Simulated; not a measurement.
# Calculated records

**Lattice dynamics of Pb (Fm-3m, 1 atom in the cell)**

Symmetry: Fm-3m, No. 225, cubic system. Conventional cell: a = 5.033 Å, b = 5.033 Å, c = 5.033 Å, α = 90.00°, β = 90.00°, γ = 90.00°. Nearest to Pb lie 12 Pb at 3.56 Å.

```xyz
1
Lattice="0.0000 2.5167 2.5167 2.5167 0.0000 2.5167 2.5167 2.5167 0.0000" Properties=species:S:1:pos:R:3 pbc="T T T"
Pb    0.0000    0.0000    0.0000
```

- method: DFT PBE, scalar-relativistic, plane waves, PAW
- program: unnamed code
- settings of one run: cutoff 420 eV, 16×16×16 k-mesh, 4×4×4 q-mesh, Methfessel-Paxton occupations, smearing width 0.2 eV
- cost: 2 runs, 1.9 min in all on 4 threads of Arm Neoverse V2, shared host (the runs of this entry)
- notes: The program’s warnings: eigensolver not converged. With no gap, or one that is small against the smearing, the frequencies hang on the k mesh and the smearing, most of all near Kohn anomalies. Spin-orbit coupling is left out, which can matter for the heavy elements here. A phonon run warned that its eigensolver left some bands unconverged in a pass. These are harmonic frequencies at zero temperature: anharmonic shifts, linewidths and thermal expansion are left out.
- space group (within 0.01 Å): Fm-3m
- volume per atom: 31.9 Å³
- electronic character: no gap on this mesh
- lowest mode on the q mesh (acoustic modes at Γ apart): 23.3 cm⁻¹
- highest frequency on the path or at a solved wavevector: 68.1 cm⁻¹
- zero-point energy per atom: 8.61 meV
- heat capacity at 300 K: 24.8 J/(mol atoms K)
- vibrational entropy at 300 K: 63.7 J/(mol atoms K)
- Debye temperature (second moment): 89 K
- imaginary modes on the 4×4×4 q mesh: none

The structure is a minimum as far as tested: no mode is imaginary at the 8 irreducible wavevectors of the 4×4×4 mesh, and the softest away from the acoustic zeros lies at 23 cm⁻¹. With no gap, or one that is small against the smearing, the frequencies hang on the k mesh and the smearing, most of all near Kohn anomalies.

[Logs are printed without paths, hosts, clocks, repeated set-up lines and the standing remarks that a program may print on its own settings, such as how far it seeks lower states.]

[Hosts, paths, dates, database ids (printed as entryN), source tags and the programs' standing remarks are cut or masked in the printed files.]
